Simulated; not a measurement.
**The substitutional impurity F_C in SiC (F-43m) at charge −1**

One charge state (−1) of a substitutional impurity in SiC (F-43m), run in a cell of 54 host atoms with 1 C taken out and 1 F put in.

Program: an electronic-structure code. Level of theory: plane-wave PAW DFT, r2SCAN; relaxation and single points of a defect supercell at fixed charge in a uniform background. Results are calculated unless marked as measured.

## 1. The starting structure

The cell holds 54 atoms: 27 Si, 26 C and 1 F. Cell: a = 9.242 Å, b = 9.242 Å, c = 9.242 Å, α = 60.0°, β = 60.0°, γ = 60.0°. It derives from SiC (space group F-43m). Nearest the centre at fractional (0.417, 0.417, 0.417): F28 at 0.00 Å, Si29 at 1.89 Å, Si33 at 1.89 Å, Si45 at 1.89 Å, Si27 at 1.89 Å, C46 at 3.08 Å, C34 at 3.08 Å, C16 at 3.08 Å. The cell carries charge −1.

Coordinates:

```xyz
54
Lattice="0.0000 6.5349 6.5349 6.5349 0.0000 6.5349 6.5349 6.5349 0.0000" Properties=species:S:1:pos:R:3 pbc="T T T"
Si    0.0000    0.0000    0.0000
C     1.0891    1.0891    1.0891
Si    2.1783    2.1783    0.0000
C     3.2674    3.2674    1.0891
Si    4.3566    4.3566    0.0000
C     5.4457    5.4457    1.0891
Si    2.1783    0.0000    2.1783
C     3.2674    1.0891    3.2674
Si    4.3566    2.1783    2.1783
C     5.4457    3.2674    3.2674
Si    6.5349    4.3566    2.1783
C     7.6240    5.4457    3.2674
Si    4.3566    0.0000    4.3566
C     5.4457    1.0891    5.4457
Si    6.5349    2.1783    4.3566
C     7.6240    3.2674    5.4457
Si    8.7132    4.3566    4.3566
C     9.8023    5.4457    5.4457
Si    0.0000    2.1783    2.1783
C     1.0891    3.2674    3.2674
Si    2.1783    4.3566    2.1783
C     3.2674    5.4457    3.2674
Si    4.3566    6.5349    2.1783
C     5.4457    7.6240    3.2674
Si    2.1783    2.1783    4.3566
C     3.2674    3.2674    5.4457
Si    4.3566    4.3566    4.3566
F     5.4457    5.4457    5.4457
Si    6.5349    6.5349    4.3566
C     7.6240    7.6240    5.4457
Si    4.3566    2.1783    6.5349
C     5.4457    3.2674    7.6240
Si    6.5349    4.3566    6.5349
C     7.6240    5.4457    7.6240
Si    8.7132    6.5349    6.5349
C     9.8023    7.6240    7.6240
Si    0.0000    4.3566    4.3566
C     1.0891    5.4457    5.4457
Si    2.1783    6.5349    4.3566
C     3.2674    7.6240    5.4457
Si    4.3566    8.7132    4.3566
C     5.4457    9.8023    5.4457
Si    2.1783    4.3566    6.5349
C     3.2674    5.4457    7.6240
Si    4.3566    6.5349    6.5349
C     5.4457    7.6240    7.6240
Si    6.5349    8.7132    6.5349
C     7.6240    9.8023    7.6240
Si    4.3566    4.3566    8.7132
C     5.4457    5.4457    9.8023
Si    6.5349    6.5349    8.7132
C     7.6240    7.6240    9.8023
Si    8.7132    8.7132    8.7132
C     9.8023    9.8023    9.8023
```

The host's dielectric constants go in as inputs: 7.06 for the electrons alone, 10.43 with the ions, computed on the host (DFPT, PBEsol, on the r2SCAN cell), and a cell off the functional's own equilibrium shifts the ionic part.

The cell's shortest repeat is 9.2 Å.

## 2. Relaxation, r2SCAN

Random displacements of about 0.05 Å break the site symmetry at the start, so that the relaxation can reach a distorted minimum if there is one. Forces are taken on a 2×2×2 shifted mesh. The cell holds 1 electron more than the neutral one, with a uniform background that keeps it neutral on the whole.

The input, qm1.relax/input.yaml:

```yaml
crystal:
  lattice:
    - [0.0, 2.17829624, 2.17829624]
    - [2.17829624, 0.0, 2.17829624]
    - [2.17829624, 2.17829624, 0.0]
  atoms:
    - { symbol: Si, position: [0.0, 0.0, 0.0] }
    - { symbol: C, position: [0.25, 0.25, 0.25] }
  supercell: [3, 3, 3]
  defects: [{ substitution: { at: 27, symbol: F } }]
total_charge: -1
basis:
  ecutwfc: 500
  xc_grid: 2
hamiltonian:
  xc: r2scan
  pseudopotentials: { kind: paw, paw: { folder: soft_1 } }
kpoints:
  mp_grid: { grid: [2, 2, 2], shift: [0.5, 0.5, 0.5] }
scf:
  occupations: { method: fixed }
  max_iter: 60
output:
  forces: true
  charged_corrections: { epsilon: 7.06, static_epsilon: 10.43 }
relax:
  f_tol: 0.02
  max_steps: 80
  random_displacement: { amplitude: 0.05, seed: 5861 }
checkpoint:
  write: "../qm1.relax.run"
  compress: false
  write_wavefunctions: true
  write_every: 100000
```

Started as:

```bash
> dft run input.yaml --threads 4 --pin off --max-ram 7536MiB --backend cpu --events-out ev --progress --plain --runs-dir out
```

Numbers of over 12 decimals in the logs are rounded to 6 here.

The program printed:

```text
[... repeated set-up lines and file paths are left out, and long positions are rounded to six places ...]
Engine: dft, x86_64-unknown-linux-gnu
Pseudopotentials: kind: paw
Pseudopotential: Si, paw, valence charge 4, recommended cutoff 500 eV (meta_gga), soft_1/Si.paw
Pseudopotential: C, paw, valence charge 4, recommended cutoff 500 eV (meta_gga), soft_1/C.paw
Pseudopotential: F, paw, valence charge 7, recommended cutoff 500 eV (meta_gga), soft_1/F.paw
Functional definition: r2SCAN
  parameter k0 = 0.174
  parameter k1 = 0.065
  parameter a1 = 4.9479
  exchange = r2scan_x(k0 = k0, k1 = k1, a1 = a1)
  correlation = r2scan_c
Crystal: 54 atoms, lattice volume = 558.142 Å³
Basis set: ecut = 500 eV, 14163 PW (Γ), exchange–correlation on 144×144×144 points (8 copies of the dense FFT grid, shifted against one another)
Bands: 164, of which v1, the nominal top of the filled ones, is band 110 counted from 1 (109 counted from 0)
Symmetry: 1 space group operations
k-points: 4 of 8 (time reversal used)
Non-local potential: Si, projectors of the file, l = 0: 2, l = 1: 2, l = 2: 1
Non-local potential: C, projectors of the file, l = 0: 2, l = 1: 2, l = 2: 1
Non-local potential: F, projectors of the file, l = 0: 2, l = 1: 2, l = 2: 1
PAW form: soft (Blöchl's): semilocal exchange-correlation on the pseudo side does not see the compensation charge
PAW frozen core: Si, regenerated for the run's functional (the file was generated under x = pbe(κ = 0.804, μ = 0.219515), c = pbe(β = 0.066725))
PAW frozen core: C, regenerated for the run's functional (the file was generated under x = pbe(κ = 0.804, μ = 0.219515), c = pbe(β = 0.066725))
PAW frozen core: F, regenerated for the run's functional (the file was generated under x = pbe(κ = 0.804, μ = 0.219515), c = pbe(β = 0.066725))
PAW one-centre angular grid: Si, 302 points (default); XC on 160 Gauss nodes
PAW one-centre angular grid: C, 302 points (default); XC on 219 of its mesh's 2255 points in the sphere
PAW one-centre angular grid: F, 302 points (default); XC on 160 Gauss nodes
Initial density: superposition of atomic densities (chi_scale 0.1, normalization cell, long waves kept (reshape's long-wave potential 0.69 eV rms))
Initial wavefunctions: pseudopotential atomic-orbital guess
Functional: x = r2scan, c = r2scan; τ floored in thin density (d = 2e-4 eV/Å³)
SCF iter   1: F=—  HF=-24664.411828 eV  |F-HF|=—  |Δ(HF+E_count)|=         —  Δρ=1.81e-1  dr2=2.85e2  dr2_τ=1.64e1  ethr=3.10e-3  ⟨swp⟩=5.8  Hψ=2300  notcnv=0  defer=200
preconditioner: auto → Resta (q_TF=auto, 2.336 Å⁻¹)  ε∞=4.0  [insulator: Δε(μ)=0.027 eV  Ē_g=13.567 eV  n_scr=112 (ndim 8)  ℏωp=23.3 eV  f_vac=0.000  ε∞_Penn≈4.0]
SCF iter   2: F=—  HF=-24606.511613 eV  |F-HF|=—  |Δ(HF+E_count)|=    5.79e1  Δρ=8.60e-2  dr2=2.58e1  dr2_τ=4.17e0  ethr=3.10e-3  ⟨swp⟩=7.2  Hψ=2965  notcnv=0  defer=207
SCF iter   3: F=—  HF=-24602.077683 eV  |F-HF|=—  |Δ(HF+E_count)|=    4.43e0  Δρ=2.85e-2  dr2=4.03e0  dr2_τ=2.67e-1  ethr=3.10e-3  ⟨swp⟩=4.0  Hψ=1603  notcnv=0  defer=208
SCF iter   4: F=—  HF=-24602.338288 eV  |F-HF|=—  |Δ(HF+E_count)|=   2.61e-1  Δρ=1.05e-2  dr2=4.47e-1  dr2_τ=1.95e-2  ethr=1.83e-3  ⟨swp⟩=5.2  Hψ=1108  notcnv=0  defer=208
SCF iter   5: F=—  HF=-24602.412995 eV  |F-HF|=—  |Δ(HF+E_count)|=   7.47e-2  Δρ=1.75e-3  dr2=1.41e-2  dr2_τ=1.18e-3  ethr=2.03e-4  ⟨swp⟩=4.8  Hψ=909  notcnv=0  defer=208
SCF iter   6: F=—  HF=-24602.413423 eV  |F-HF|=—  |Δ(HF+E_count)|=   4.27e-4  Δρ=3.52e-4  dr2=7.87e-4  dr2_τ=6.53e-5  ethr=6.39e-6  ⟨swp⟩=4.8  Hψ=928  notcnv=0  defer=208
SCF iter   7: F=—  HF=-24602.413362 eV  |F-HF|=—  |Δ(HF+E_count)|=   6.02e-5  Δρ=1.15e-4  dr2=8.46e-5  dr2_τ=9.37e-6  ethr=3.58e-7  ⟨swp⟩=3.5  Hψ=1084  notcnv=0  defer=208
SCF iter   8: F=-24602.413356 eV  HF=-24602.413357 eV  |F-HF|=1.14e-6  |Δ(HF+E_count)|=   5.03e-6  Δρ=2.49e-5  dr2=3.88e-6  dr2_τ=2.33e-7  ethr=4.55e-9  ⟨swp⟩=7.2  Hψ=2268  notcnv=0
SCF 1 converged in 8 iterations: F = -24602.413356 eV  dr2 = 3.88e-6
  greatest PAW one-centre occupation: 0.962 electrons in one spin orbital (limit 2), on the F atom at site 27 (counted from 0), in its partial waves of l = 0
relax step   1: F+E_penalty+E_count = -24602.41335611 eV  Δ(F+E_penalty+E_count) = +0.000e0 eV  max|allowed force component| = 4.176e0 eV/Å  Δτ_max = 0.0000 Å  (8 SCF iters, dr2 threshold 1.00e-5 eV, accepted)
[... the SCF cycles and remarks between the steps are left out from here to the last step ...]
relax step   2: F+E_penalty+E_count = -24605.31329918 eV  Δ(F+E_penalty+E_count) = -2.900e0 eV  max|allowed force component| = 2.273e0 eV/Å  Δτ_max = 0.1225 Å  (6 SCF iters, dr2 threshold 1.00e-4 eV, accepted)
relax step   3: F+E_penalty+E_count = -24606.58283971 eV  Δ(F+E_penalty+E_count) = -1.270e0 eV  max|allowed force component| = 8.457e-1 eV/Å  Δτ_max = 0.1545 Å  (6 SCF iters, dr2 threshold 1.00e-4 eV, accepted)
relax step   4: F+E_penalty+E_count = -24606.77809511 eV  Δ(F+E_penalty+E_count) = -1.953e-1 eV  max|allowed force component| = 9.005e-1 eV/Å  Δτ_max = 0.1684 Å  (6 SCF iters, dr2 threshold 9.90e-5 eV, accepted)
relax step   5: F+E_penalty+E_count = -24606.93891268 eV  Δ(F+E_penalty+E_count) = -1.608e-1 eV  max|allowed force component| = 5.023e-1 eV/Å  Δτ_max = 0.1951 Å  (6 SCF iters, dr2 threshold 1.00e-4 eV, accepted)
relax step   6: F+E_penalty+E_count = -24607.00925667 eV  Δ(F+E_penalty+E_count) = -7.034e-2 eV  max|allowed force component| = 6.131e-1 eV/Å  Δτ_max = 0.1373 Å  (6 SCF iters, dr2 threshold 7.85e-5 eV, accepted)
relax step   7: F+E_penalty+E_count = -24607.12246340 eV  Δ(F+E_penalty+E_count) = -1.132e-1 eV  max|allowed force component| = 6.265e-1 eV/Å  Δτ_max = 0.1161 Å  (6 SCF iters, dr2 threshold 1.00e-4 eV, accepted)
relax step   8: F+E_penalty+E_count = -24607.26240719 eV  Δ(F+E_penalty+E_count) = -1.399e-1 eV  max|allowed force component| = 7.873e-1 eV/Å  Δτ_max = 0.1968 Å  (6 SCF iters, dr2 threshold 1.00e-4 eV, accepted)
relax step   9: F+E_penalty+E_count = -24607.33585974 eV  Δ(F+E_penalty+E_count) = -7.345e-2 eV  max|allowed force component| = 6.342e-1 eV/Å  Δτ_max = 0.0982 Å  (5 SCF iters, dr2 threshold 1.00e-4 eV, accepted)
relax step  10: F+E_penalty+E_count = -24607.33798994 eV  Δ(F+E_penalty+E_count) = -2.130e-3 eV  max|allowed force component| = 8.098e-1 eV/Å  Δτ_max = 0.1889 Å  (6 SCF iters, dr2 threshold 1.00e-4 eV, accepted)
relax step  11: F+E_penalty+E_count = -24607.38910178 eV  Δ(F+E_penalty+E_count) = -5.111e-2 eV  max|allowed force component| = 1.438e-1 eV/Å  Δτ_max = 0.1217 Å  (6 SCF iters, dr2 threshold 1.00e-4 eV, accepted)
relax step  12: F+E_penalty+E_count = -24607.39535264 eV  Δ(F+E_penalty+E_count) = -6.251e-3 eV  max|allowed force component| = 6.372e-2 eV/Å  Δτ_max = 0.0176 Å  (5 SCF iters, dr2 threshold 1.29e-6 eV, accepted)
relax step  13: F+E_penalty+E_count = -24607.39620662 eV  Δ(F+E_penalty+E_count) = -8.540e-4 eV  max|allowed force component| = 2.917e-2 eV/Å  Δτ_max = 0.0051 Å  (6 SCF iters, accepted)
SCF iter   1: F=—  HF=-24607.396562 eV  |F-HF|=—  |Δ(HF+E_count)|=         —  Δρ=1.36e-4  dr2=1.13e-4  dr2_τ=1.44e-4  ethr=5.17e-7  ⟨swp⟩=5.0  Hψ=1311  notcnv=0  defer=208
SCF iter   2: F=—  HF=-24607.396597 eV  |F-HF|=—  |Δ(HF+E_count)|=   3.47e-5  Δρ=6.73e-5  dr2=2.62e-5  dr2_τ=4.70e-7  ethr=5.13e-8  ⟨swp⟩=2.0  Hψ=1128  notcnv=0  defer=206
SCF iter   3: F=—  HF=-24607.396359 eV  |F-HF|=—  |Δ(HF+E_count)|=   2.38e-4  Δρ=1.42e-5  dr2=1.23e-6  dr2_τ=5.98e-8  ethr=1.19e-8  ⟨swp⟩=2.0  Hψ=905  notcnv=0  defer=191
SCF iter   4: F=-24607.396359 eV  HF=-24607.396359 eV  |F-HF|=8.38e-9  |Δ(HF+E_count)|=   1.36e-7  Δρ=4.53e-6  dr2=8.42e-8  dr2_τ=6.19e-9  ethr=4.55e-11  ⟨swp⟩=3.8  Hψ=2586  notcnv=0
SCF 14 converged in 4 iterations: F = -24607.396359 eV  dr2 = 8.42e-8
relax step  14: F+E_penalty+E_count = -24607.39635896 eV  Δ(F+E_penalty+E_count) = -1.523e-4 eV  max|allowed force component| = 3.636e-3 eV/Å  Δτ_max = 0.0025 Å  (4 SCF iters, accepted)
NSCF: frozen V_eff on 4 k-points
the band table was solved once a step of the walk had ended and its energy, with any forces and stress, was formed, with the checks that follow a solve (3851 applications of the Hamiltonian). They found nothing against the state; [...]
iter 1 solved again at ethr=3.84e-11 eV; its pass at ethr=3.10e-3 eV (dr2=8.44e-8 eV) is discarded
SCF iter   1: F=—  HF=-24607.396359 eV  |F-HF|=—  |Δ(HF+E_count)|=         —  Δρ=4.53e-6  dr2=8.44e-8  dr2_τ=6.20e-9  ethr=3.84e-11  ⟨swp⟩=1.0  Hψ=1828  notcnv=0
SCF iter   2: F=-24607.396359 eV  HF=-24607.396359 eV  |F-HF|=7.16e-9  |Δ(HF+E_count)|=   4.54e-9  Δρ=2.03e-6  dr2=1.96e-8  dr2_τ=9.33e-10  ethr=3.83e-11  ⟨swp⟩=4.0  Hψ=1883  notcnv=0
SCF 15 converged in 2 iterations: F = -24607.396359 eV  dr2 = 1.96e-8
NSCF: frozen V_eff on 4 k-points
the band table was solved once a step of the walk had ended and its energy, with any forces and stress, was formed, with the checks that follow a solve (2487 applications of the Hamiltonian). They found nothing against the state; [...]
SCF converged after 2 iterations
Free energy (F): -24607.396359 eV
Harris-Foulkes:  -24607.396359 eV  (|F-HF|=7.16e-9)
Internal energy: -24607.396359 eV  (E = F + TS)
E sigma→0 (E₀):  -24607.396359 eV
Fermi energy:    11.823642 eV
--- Per-component energies (eV) ---
  E_band       = 654.140748
  E_kinetic    = 3744.605924
  E_local      = -3182.445046  (includes V_loc(G=0)·N_el)
  E_nonlocal   = 1256.500845
  E_hartree    = 1124.635028
  E_xc         = -2778.840518
  E_vxc        = -3244.337698  (∫ρ·V_xc dr)
  E_paw        = -16845.157350  (= ΣΔE_a)
  E_vpaw       = -323.422467  (= ΣTr[D̂ρ^β])
  E_aug_tail   = 0.000690  (compensation charges beyond the density's cutoff)
  E_vtau       = 153.968192  (kinetic-family band-sum trace: ∫τ·v_τ [+ j·A + Jᵃ·Aᵃ] dr)
  E_ewald      = -7923.956726
  E_core_change = -2.739206  (= ΣΔE_core)
  E_smearing   = -0.000000  (= −TS)
  E_closure    = 0.000000  (closes the sum)
  E_deformation_potential = -18.020565  (in the stress; not in F)
  Σ components = -24607.396359   (vs F -24607.396359, Δ=0.00e0)
--- Forces (eV/Å), atoms counted from 1 ---
  atom   1  Si    -0.00021857    -0.00044673    -0.00026913
  atom   2  C     -0.00086902     0.00008147    -0.00069301
  [... 9 atoms left out ...]
  atom  12  C      0.00158119     0.00020802    -0.00242030
  [... 3 atoms left out ...]
  atom  16  C      0.00205710    -0.00167209     0.00029963
  [... 10 atoms left out ...]
  atom  27  Si    -0.00288818    -0.00302069    -0.00299868
  atom  28  F     -0.00232463    -0.00078749     0.00369100
  atom  29  Si     0.00299105     0.00276822    -0.00208899
  atom  30  C      0.00108654     0.00121117     0.00201423
  [... 2 atoms left out ...]
  atom  33  Si     0.00333551    -0.00204412    -0.00120811
  atom  34  C      0.00041822     0.00100688     0.00169640
  [... 10 atoms left out ...]
  atom  45  Si    -0.00219851     0.00287928     0.00014952
  atom  46  C      0.00170639     0.00079366     0.00136824
  [... 8 atoms left out ...]
  max |Σ_I F_I| component: 5.62e-3 eV/Å
--- Charged-cell corrections in eV (Makov–Payne, q = -1.000 e, ε = 10.430) ---
  F (periodic)     = -24607.396359  (uncorrected; the corrections below are reported, never added to it)
  E_corr1          = +0.242156  (monopole, q²α_M/2εL)
  F Makov-Payne    = -24607.154203  (F + E_corr1; no measured alignment; for a localised charge, not one spread in a band: unchecked)
  no potential alignment in this run, which stands beside a crystal: run the host's input off dft write-host-input, and read the two finished runs by dft place-levels (neither reads a slab, a wire or a sheet, whose cell leaves a vacuum)
--- Band table (eV) ---
  k-point 0: bands = ["-18.4954", "-6.6765", "-5.6242", "-5.1867", [... 156 left out ...] "18.0771", "18.1009", "18.2956", "18.3709"]
  k-point 1: bands = ["-18.4954", "-6.3323", "-5.9587", "-5.6046", [... 156 left out ...] "17.9905", "18.0693", "18.1124", "18.2251"]
  [... further k-points left out ...]
--- Relaxed structure (14 steps of the walk, 14 accepted, 0 SCFs on fresh bases) ---
  F+E_penalty+E_count = -24607.39635896 eV   max|allowed force component| = 3.636e-3 eV/Å
  atoms:
    - { symbol: Si, position: [-0.002088, -0.002429, 0.003124] }
    - { symbol: C, position: [0.082695, 0.082363, 0.083558] }
    [... 9 atoms left out ...]
    - { symbol: C, position: [0.075210, 0.415119, 0.753204] }
    [... 3 atoms left out ...]
    - { symbol: C, position: [0.086368, 0.745449, 0.417906] }
    [... 10 atoms left out ...]
    - { symbol: Si, position: [0.320348, 0.319988, 0.361227] }
    - { symbol: F, position: [0.481459, 0.481143, 0.352942] }
    - { symbol: Si, position: [0.320677, 0.320314, 0.665637] }
    - { symbol: C, position: [0.412403, 0.412054, 0.744004] }
    [... 2 atoms left out ...]
    - { symbol: Si, position: [0.327486, 0.705579, 0.317528] }
    - { symbol: C, position: [0.418024, 0.754009, 0.417690] }
    [... 10 atoms left out ...]
    - { symbol: Si, position: [0.705796, 0.327176, 0.317575] }
    - { symbol: C, position: [0.754364, 0.417667, 0.417672] }
    [... 8 atoms left out ...]
```

The job ended after 6.4 min (4 threads of Intel Xeon Platinum 8259CL at 2.50GHz (Skylake/Cascade Lake), shared host; peak memory 2.9 GiB; 23 min of CPU time).

Relaxation path:

```
step  energy less that of the first step (eV)  largest force component (eV/Å)
   1                                   0.0000                          4.1762
   2                                  -2.8999                          2.2732
   3                                  -4.1695                          0.8457
   4                                  -4.3647                          0.9005
   5                                  -4.5256                          0.5023
   6                                  -4.5959                          0.6131
   7                                  -4.7091                          0.6265
   8                                  -4.8491                          0.7873
   9                                  -4.9225                          0.6342
  10                                  -4.9246                          0.8098
  11                                  -4.9757                          0.1438
  12                                  -4.9820                          0.0637
  13                                  -4.9829                          0.0292
  14                                  -4.9830                          0.0036
```

The atoms that moved most (Å, from the sites as typed, ahead of the random displacement, the mean shift of all atoms taken out):

```
atom      dx      dy      dz  length
 F28   0.004   0.003   0.846   0.846
Si33   0.150  -0.145   0.218   0.301
Si45  -0.145   0.149   0.217   0.300
Si27   0.094   0.094  -0.170   0.216
Si29  -0.093  -0.093  -0.166   0.212
 C26   0.073   0.073  -0.054   0.117
 C30  -0.071  -0.071  -0.056   0.115
Si23  -0.021   0.017  -0.074   0.079
```

The largest force component ends at 0.0036 eV/Å, within the tolerance of 0.02 eV/Å. The energy fell by 4.98 eV, counted from the randomly displaced start.

Neighbours of F28 at the end:

| atom | distance (Å) |
| --- | --- |
| Si45 | 1.808 |
| Si33 | 1.808 |
| Si29 | 2.527 |
| Si27 | 2.536 |
| C34 | 2.596 |
| C46 | 2.596 |
| C32 | 2.601 |
| C44 | 2.601 |

(Continued in part 2 of 2.)

[Logs are printed without paths, hosts, clocks, repeated set-up lines and the standing remarks that a program may print on its own settings, such as how far it seeks lower states.]

[Hosts, paths, dates, database ids (printed as entryN), source tags and the programs' standing remarks are cut or masked in the printed files.]

[A defect's name tells the site on which it was built; relaxed atoms can leave that site.]

[For some hosts the program warned that the k-mesh of the response run may be too coarse for force constants and the static dielectric constant; such warnings are not shown here.]
